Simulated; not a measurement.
# The substitutional impurity La_Ga in GaN (F-43m) at charge −1, part 2 of 2

Aim: the structure, spin and electronic states of La_Ga in GaN (F-43m) with charge −1. The model is a cell of 54 host atoms with 1 Ga taken out and 1 La put in.

Plane-wave PAW DFT, r2SCAN; relaxation and single points of a defect supercell at fixed charge in a uniform background.

So far: Set-up; Relaxation, r2SCAN.

## (3) Single point

Level of this step: plane-wave PAW DFT, r2SCAN; single point of a charged defect supercell on the structure relaxed with r2SCAN; PAW set soft_1.

This run also reports how far each state near the gap is spread, and the spin density at the nuclei.

qm1_M1.point/input.yaml reads:

```yaml
crystal:
  checkpoint: "../qm1_M1.relax.run"
  host: checkpoint
total_charge: -1
basis:
  ecutwfc: 500
  xc_grid: 2
hamiltonian:
  xc: r2scan
  pseudopotentials: { kind: paw, paw: { folder: soft_1 } }
kpoints:
  mp_grid: { grid: [2, 2, 2], shift: [0.5, 0.5, 0.5] }
magnetization:
  spin_polarized: true
  initial_magnetization: 1
  spin_locking: { lock_magnetization: hard }
scf:
  occupations: { method: fixed }
  max_iter: 100
output:
  forces: true
  eigenvalues: true
  charged_corrections:
    epsilon: 6.0
    static_epsilon: 10.56
    defect_position: [0.333333, 0.666667, 0.666667]
  eigenstates: { localisation: true }
  populations: true
  efg: {}
  band_densities: [{ bands: [v1, v1] }, { bands: [c1, c1] }]
  write_density: true
  write_potential: true
  volumetric_format: npy
  elf: true
checkpoint:
  read: "../qm1_M1.relax.run"
  write: "../qm1_M1.point.run"
  compress: false
  write_wavefunctions: false
  write_every: 100000
```

Run with:

```
dft run input.yaml --threads 4 --pin off --max-ram 7536MiB --backend cpu --events-out ev --progress --plain --runs-dir out
```

Numbers of over 12 decimals in the logs are rounded to 6 here.

The program printed:

```text
[...]
crystal.checkpoint: the structure is that of <dir>, a `relax` run, at its step 5: its result, under r2scan at a charge of -1 e; 54 atoms read, 0 with a starting moment; crystal.structure_sha256 for this input is
La: projections on atomic orbitals take those of the free atom [Kr 4d10] 4f0 5s2 5p6 5d1 6s2, of charge +0.00 (hamiltonian.pseudopotentials.projection_atoms); the dataset's partial waves leave at most 1.9e-5 of an orbital's norm unspanned inside its sphere
La: output.efg is read without spin–orbit coupling, which moves field gradients at and beside such atoms by some per cent and up to a factor of two; PAW files take it under magnetization.noncollinear and magnetization.spin_orbit
[...]
Crystal: 54 atoms, lattice volume = 614.353 Å³
Basis set: ecut = 500 eV, 15593 PW (Γ), exchange–correlation on 144×144×144 points (8 copies of the dense FFT grid, shifted against one another)
Bands: 297, of which v1, the nominal top of the filled ones, is band 243 counted from 1 (242 counted from 0)
Symmetry: 1 space group operations
[...]
k-points: 4 of 8 (time reversal used)
[...]
Stability of the state it starts from, as read at its close in the collinear treatment: not read, because the mixer in use, unlike msr1, does not test its closes by its own steps (another_mixer); its run was given moments
Starting moments: Σ|m| = 1 μB on 54 of 54 sites; this step starts from the density that it was given
[...]
SCF iter   1: F=—  HF=-115222.094834 eV  |F-HF|=—  |Δ(HF+E_count)|=         —  Δρ=5.11e-7 (↑5.10e-7 ↓5.11e-7)  dr2=3.84e-9  dr2_τ=3.42e-11  dr2_m=2.02e-12  M=1.000 μB ∫|m|=1.074 μB  β_m=1.20  ethr=2.51e-12  ⟨swp⟩=3.0  Hψ=5855  notcnv=0
[...]
SCF iter   2: F=-115222.094834 eV  HF=-115222.094834 eV  |F-HF|=2.17e-9  |Δ(HF+E_count)|=   2.10e-9  Δρ=3.91e-7 (↑3.91e-7 ↓3.90e-7)  dr2=2.31e-9  dr2_τ=2.02e-11  dr2_m=1.83e-13  M=1.000 μB ∫|m|=1.074 μB  ethr=1.00e-12  ⟨swp⟩=5.6  Hψ=10173  notcnv=0
SCF 1 converged in 2 iterations: F = -115222.094834 eV  dr2 = 2.31e-9
[...]
this state was not tested for a lower state beside it, because the mixer in use, unlike msr1, does not test its closes by its own steps (another_mixer; see scf.mixing.algorithm and scf.lower_state_search)
SCF converged after 2 iterations
Magnetization: 1.0000 μB (243.0000 up, 242.0000 down)
Absolute magnetization: 1.0410 μB (∫|ρ↑−ρ↓|, with the PAW one-centre terms)
[...]
Per-site moments (μB) at R_I (Å): [(0.00260869, 0.803847), (0.020257, 0.803772), (0.00302832, 0.803777), [... 51 left out ...]
Free energy (F): -115222.094834 eV
[...]
Internal energy: -115222.094834 eV  (E = F + TS)
E sigma→0 (E₀):  -115222.094834 eV
Fermi energy:    13.111366 (↑ 13.544065, ↓ 10.087786) eV
[...]
--- Forces (eV/Å), atoms counted from 1 ---
  atom   1  Ga    -0.00179651     0.00035510     0.00014577
  atom   2  N      0.00129364     0.00030704    -0.00041536
  [... 2 atoms left out ...]
  atom   5  Ga     0.00281268    -0.00009421    -0.00115473
  [... 7 atoms left out ...]
  atom  13  Ga     0.00159445    -0.00010589    -0.00084770
  [... 3 atoms left out ...]
  atom  17  Ga     0.00102146    -0.00246534    -0.00545591
  atom  18  N      0.00403681     0.00526167     0.00437998
  [... 4 atoms left out ...]
  atom  23  Ga    -0.00424169     0.00451880    -0.00229631
  [... 6 atoms left out ...]
  atom  30  N      0.00405985     0.00570570     0.00035050
  atom  31  Ga    -0.00573596    -0.00496671     0.00611248
  [... 2 atoms left out ...]
  atom  34  N     -0.00193015    -0.00172869     0.00640111
  atom  35  La     0.00835048     0.00398980     0.00182654
  atom  36  N      0.00176928     0.00048545    -0.00337172
  [... 18 atoms left out ...]
  max |Σ_I F_I| component: 4.97e-3 eV/Å
--- PAW observables at the nuclei: V_zz in 10²¹ V/m², potentials from the cell's mean, atoms counted from 1 ---
  [... 8 lines on atoms farther from the defect left out ...]
  atom   5  Ga V_zz =    +2.908214   η = 0.8025   by run symmetry: allowed
            electrostatic potential = -4135.878338 V   contact ρ = 191346.380742 e/Å³   contact ρ_s (e/Å³): all electrons +0.653973, valence +0.644066
  [... 14 lines on atoms farther from the defect left out ...]
  atom  13  Ga V_zz =    +2.910240   η = 0.7991   by run symmetry: allowed
[...]
atom  17  Ga V_zz =    +2.841700   η = 0.8167   by run symmetry: allowed
[...]
atom  18  N  V_zz =    -6.321802   η = 0.0190   by run symmetry: allowed
[...]
atom  23  Ga V_zz =    +2.838801   η = 0.7854   by run symmetry: allowed
[...]
atom  30  N  V_zz =    -6.321503   η = 0.0190   by run symmetry: allowed
[...]
atom  31  Ga V_zz =    +2.833898   η = 0.7886   by run symmetry: allowed
[...]
atom  34  N  V_zz =    -6.317431   η = 0.0189   by run symmetry: allowed
[...]
atom  35  La V_zz =    +0.516218   η = 0.0863   by run symmetry: allowed
[...]
atom  36  N  V_zz =    -6.221442   η = 0.0002   by run symmetry: allowed
[...]
--- Charged-cell corrections in eV (Makov–Payne, q = -1.000 e, ε = 6.000 of the electrons, 10.560 with the ions) ---
[...]
E_corr1          = +0.407697  (monopole, q²α_M/2εL)
  F Makov-Payne    = n/a  (the rows are of the electrons' constant alone; dft place-levels tells what screens the charge)
[...]
--- Band table (eV; the first three rows and the last of 8) ---
[...]
[... further k-points left out ...]
--- Löwdin populations: 54 sites ---
  site symbol       q [e]    m [muB]
     0     Ga     12.1891     0.0144
     1      N      5.8178     0.0244
  [... 2 atoms left out ...]
     4     Ga     12.1950     0.0137
  [... 7 atoms left out ...]
    12     Ga     12.1950     0.0137
  [... 3 atoms left out ...]
    16     Ga     12.1936     0.0129
    17      N      5.7431     0.0136
  [... 4 atoms left out ...]
    22     Ga     12.1933     0.0118
  [... 6 atoms left out ...]
    29      N      5.7429     0.0136
    30     Ga     12.1933     0.0118
  [... 2 atoms left out ...]
    33      N      5.7428     0.0136
    34     La     10.4907     0.1196
    35      N      5.7448     0.0130
  [... 18 atoms left out ...]
  spilling = 0.001729 (of n_electrons = 485.000000)
--- Band densities, each state counted as filled ---
  window                                       electrons  max residual (eV)  cut levels
  bands: [v1, v1]                    1.000000 + 1.000000             1.0e-5           0
  bands: [c1, c1]                    1.000000 + 1.000000             1.3e-5           0
```

Wall time 69 s (4 threads of AMD EPYC 9R14 (Zen 4), shared host); peak memory 4.8 GiB; 4.4 min of CPU time.

From eigenstates.tsv, first k-point; energies on the run's zero. The participation number counts the atoms that a state is spread over, of 54; bands count from 0.

```tsv
spin	band	energy (eV)	occupation	participation	largest share on	share
down	236	9.233	1.00	32.6	N28	0.06
down	237	9.658	1.00	31.7	N34	0.07
down	238	9.659	1.00	31.8	N30	0.07
down	239	9.841	1.00	4.5	N36	0.44
down	240	9.922	1.00	10.3	N34	0.25
down	241	9.924	1.00	10.2	N30	0.21
down	242	12.679	0.00	51.5	La35	0.03
down	243	14.059	0.00	27.5	La35	0.15
down	244	14.380	0.00	34.0	La35	0.11
down	245	14.381	0.00	34.1	La35	0.11
down	246	14.425	0.00	36.8	La35	0.09
up	237	9.623	1.00	32.0	N34	0.07
up	238	9.623	1.00	32.1	N30	0.06
up	239	9.814	1.00	4.5	N36	0.44
up	240	9.893	1.00	10.2	N34	0.26
up	241	9.894	1.00	10.1	N30	0.21
up	242	12.594	1.00	51.0	La35	0.04
up	243	13.961	0.00	26.8	La35	0.15
up	244	14.302	0.00	31.4	La35	0.12
up	245	14.303	0.00	31.4	La35	0.12
up	246	14.324	0.00	29.0	La35	0.12
up	247	14.558	0.00	30.8	La35	0.13
```

Valence electrons by atom (Löwdin), nearest atoms first, with the excess over far atoms of the same element, which can also hold differences between inequivalent host sites (the log counts sites from 0):

```tsv
atom	distance from the centre (Å)	electrons	excess
La35	0.01	10.491	-
N18	2.26	5.743	-0.075
N36	2.26	5.745	-0.074
N34	2.26	5.743	-0.076
N30	2.26	5.743	-0.076
Ga17	3.23	12.194	0.011
Ga13	3.23	12.195	0.012
Ga5	3.23	12.195	0.012
```

The atoms' spheres hold 0.54 of the 1 μB, none over 0.04 μB.

Contact couplings A = (2/3) μ0 ge μB gN μN ρs / (2S h), for each element's most abundant magnetic isotope:

```tsv
atom	isotope	distance from the centre (Å)	contact spin density (e/Å³)	A (MHz)
La35	139La	0.01	3.05	287.3
Ga9	69Ga	5.51	1.25	199.2
Ga11	69Ga	5.51	1.22	194.0
Ga15	69Ga	5.51	1.22	193.7
Ga27	69Ga	5.51	1.22	193.7
Ga7	69Ga	4.50	0.898	143.1
Ga3	69Ga	4.50	0.898	143.1
Ga45	69Ga	4.50	0.898	143.1
Ga1	69Ga	4.50	0.770	122.8
Ga43	69Ga	4.50	0.770	122.8
```

Spin density in the ac plane at fractional y = 0.667, through the centre, with atoms of Ga and La within 0.45 Å of it.

Values in units of 1e-2 e/Å³, 13 rows by 16 columns, each cell a mean:
```
-0.1  0.4  0.5  0.4  0.5  0.0  0.1  0.1  0.0  0.1  0.0  0.0  0.1  0.1  0.0  0.1
 0.1  0.1  0.4  0.6  0.6  0.3  0.0  0.0  0.1  0.1  0.0  0.0  0.0  0.0  0.0  0.0
 0.1  0.1  0.0  0.2  0.4  0.1  0.0  0.1  0.1  0.1  0.0  0.0  0.2  0.0  0.0  0.0
 0.0  0.1  0.0  0.4  1.5  1.8  0.6  0.0  0.0  0.1 -0.1  0.0  0.1  0.0  0.0  0.0
-0.3  0.4  0.5  0.3  0.9  3.3  1.3  0.2  0.3  0.4 -0.1 -0.2  0.1  0.0  0.1 -0.1
 0.0  0.2  0.5  0.8  0.7  0.4  0.8  0.2  0.6  0.6  0.3  0.0  0.0  0.1  0.1  0.1
 0.0  0.4  0.2  0.4  0.7  0.3  0.1  0.0  0.3  0.6  0.3  0.1  0.4  0.1  0.1  0.1
 0.1  0.3  0.5  0.0  0.4  0.3  0.0  0.1  0.1  0.4  0.3  0.1  0.4  0.3  0.1  0.2
-0.6  0.2  0.0  0.0  0.1 -0.5  0.1  0.0  0.0  0.1 -0.3 -0.1  0.0  0.0  0.1 -0.1
 0.1  0.2  0.2  0.1  0.1  0.0  0.0  0.0  0.0  0.0  0.0  0.0  0.1  0.1  0.2  0.2
 0.0  0.2  0.1  0.1  0.1  0.0  0.0  0.0  0.0  0.1  0.0  0.0  0.0  0.0  0.1  0.1
 0.0  0.5  0.5  0.0  0.1  0.0  0.1  0.2  0.0  0.1  0.1  0.0  0.2  0.1  0.0  0.1
-0.2  0.1  0.1  0.0  0.1 -0.4  0.0  0.0  0.0  0.1 -0.2  0.0  0.0  0.0  0.0 -0.2
```
Columns run along a (9.5 Å), rows up along c (9.5 Å). Atoms in or near the plane, at fractional coordinates: Ga at (0.99, 0.00), Ga at (0.00, 0.33), Ga at (0.99, 0.67), Ga at (0.33, 0.00), Ga at (0.33, 0.33), La at (0.33, 0.67), Ga at (0.67, 0.00), Ga at (0.67, 0.33), Ga at (0.67, 0.67).

Electrostatic potential energy in the ac plane at fractional y = 0.667, through the centre, with atoms of Ga and La within 0.45 Å of it. With pseudopotentials it is smooth inside the atoms' cores, unlike the true potential.

Ten even steps from '_' (-15 eV) to '@' (51 eV), each cell a mean:
```
@@##--::--==--::++@@%%==::--==--::**@@%%--::--==----**
--==::::--==----::--==::::--====--::====--::--====--::
--::::--------------::::----======--::::::----======--
--------------------------============------==========
------------::::::----------------------::::----------
::--------::________::--------::::::::--::..::--::::::
++::------::__________::------::==##**--::------::++##
@@**::------____..::____::----::==@@@@##--------::++@@
@@##--::----::____..____..------::++@@%%==::--------##
====::::------::________..--------::--==--::--==----::
::::::----==----::..____::------==----::::----====----
--------======------------------======------==========
----::::--------------------------------::::----------
::--::..::--::::::::----------::::::::--::..::--::::::
++----------::==**++::--------::==**++::--------::++##
@@**::--==--::++@@@@**::------::==@@@@**::--==--::++@@
@@%%--::--==----##@@%%--::====--::**@@@@==::--==--::**
====--::--==----::==++--::--====--::==++--::--==----::
::::::----====----::::::----======--::::::----======--
--------====--------------==========----------==----==
----::::--------------::::--------------::::----------
::--::..::--::::--::--::..::--::::::::--::..::--::::::
**::--------::++%%**----------::++##++----------::++%%
@@**::--==--::==@@@@##----==--::++@@@@**::--==--::++@@
```
Columns run along a (9.5 Å; values clipped at the 3rd and 97th percentile), rows up along c (9.5 Å). Atoms in or near the plane, at fractional coordinates: Ga at (0.99, 0.00), Ga at (0.00, 0.33), Ga at (0.99, 0.67), Ga at (0.33, 0.00), Ga at (0.33, 0.33), La at (0.33, 0.67), Ga at (0.67, 0.00), Ga at (0.67, 0.33), Ga at (0.67, 0.67).

ELF in the ac plane at fractional y = 0.667, through the centre, with atoms of Ga and La within 0.45 Å of it. It is the smooth field of the valence electrons, not physical close to the nuclei.

Ten even steps from '0' (0.01) to '9' (0.85), each cell a mean:
```
001233221001222220001222210
112211112112210012112210012
443310001334431002333320013
788621111368874112688752025
788842686248886312589985213
378853899745887322268896222
125743775674476310025886210
002422771058424210002465200
001211697149821221001222210
112210279879950012111210112
333321014677630012333320012
688752101123211013688752113
589985212367763212689985212
369997322268886322369996322
026887310126887310126886310
102465210002676310002465210
001223210001244320001223220
112210112111111112111210112
333320012333310002333320012
688752113678752002688752113
589985212589985212589985212
269996322268996322369996222
026887310025887310026886200
002565310002465210002465210
```
Columns run along a (9.5 Å), rows up along c (9.5 Å). Atoms in or near the plane, at fractional coordinates: Ga at (0.99, 0.00), Ga at (0.00, 0.33), Ga at (0.99, 0.67), Ga at (0.33, 0.00), Ga at (0.33, 0.33), La at (0.33, 0.67), Ga at (0.67, 0.00), Ga at (0.67, 0.33), Ga at (0.67, 0.67).

From the caveats of place-levels on the r2SCAN run of this state at a 2×2×2 shifted mesh, each cut to its opening words:

- charge −1 (1 μB): it parts from the run at its places by a charge that spreads by about 2.4 Å along one vector (1.3 Å or more is wide), by its potential at epsilon 6, taken for [...]
- charge −1 (1 μB): a band-filling correction moves a carrier to the host's band edge, which changes its energy by -1.422 eV
- charge −1 (1 μB): its alignment with the host at atomic sites is doubtful: the mean over the far sites moves by +0.1526 eV from their farther parts to their nearer, more than [...]
- charge −1 (1 μB): flagged: stability check not made

## (4) Summary of results

```yaml
charge: −1
total_moment: 1.00 μB, locked in the input
energy_gained_in_the_first_finished_relaxation_of_this_state_as_set_up: 6.37 eV, from the randomly displaced start
largest_displacement_from_the_ideal_sites: 0.31 Å
neighbours_of_la35: N 2.26, N 2.26, N 2.26, N 2.26, Ga 3.23, Ga 3.23, Ga 3.23, Ga 3.23, Ga 3.23, Ga 3.23, Ga 3.23, Ga 3.23, Ga 3.23, Ga 3.24 Å
move_of_la35_off_its_site: 0.01 Å
states_at_the_filling_edge: highest filled above lowest empty
```

**Reading.** At charge −1 the cell relaxes by 6.37 eV from its start (a figure that depends in part on that start) in its first finished relaxation; after the last one (r2SCAN) atoms stand up to 0.31 Å from the ideal sites. place-levels (r2SCAN) holds charge −1 at 1 μB, and puts (0/−1) at 2.20 eV (with band filling) above the valence top, with a gap of 2.17 eV. The energy fell by 6.375 eV from the randomly displaced start; against the sites as typed, N18 ends farthest off, by 0.31 Å, once the mean shift is taken out. Against a neutral run at the same places, place-levels reads the difference in charge as wide (2.41 Å where it is widest against the cell, wide from 1.35 Å); the carrier so read can be that of either run. Under r2SCAN at a 2×2×2 shifted mesh, the highest filled level lies above the lowest empty one, over k-points or spin channels, which fixed occupations don't describe. Under r2SCAN at a 2×2×2 shifted mesh, the place-levels run that reads this state adds a band-filling term of -1.42 eV, which it does where it finds carriers beyond a band edge of the host. Under r2SCAN the spin or a carrier reads as spread out; as far as it is, those hyperfine couplings shrink as the cell grows and aren't those of a centre alone. Keep in mind: r2SCAN makes the gap too small and tends to spread out bound carriers; spin–orbit coupling, which can matter with heavy atoms, is left out.

[Logs are printed without paths, hosts, clocks, repeated set-up lines and the standing remarks that a program may print on its own settings, such as how far it seeks lower states.]

[Hosts, paths, dates, database ids (printed as entryN), source tags and the programs' standing remarks are cut or masked in the printed files.]

[A defect's name tells the site on which it was built; relaxed atoms can leave that site.]

[For some hosts the program warned that the k-mesh of the response run may be too coarse for force constants and the static dielectric constant; such warnings are not shown here.]
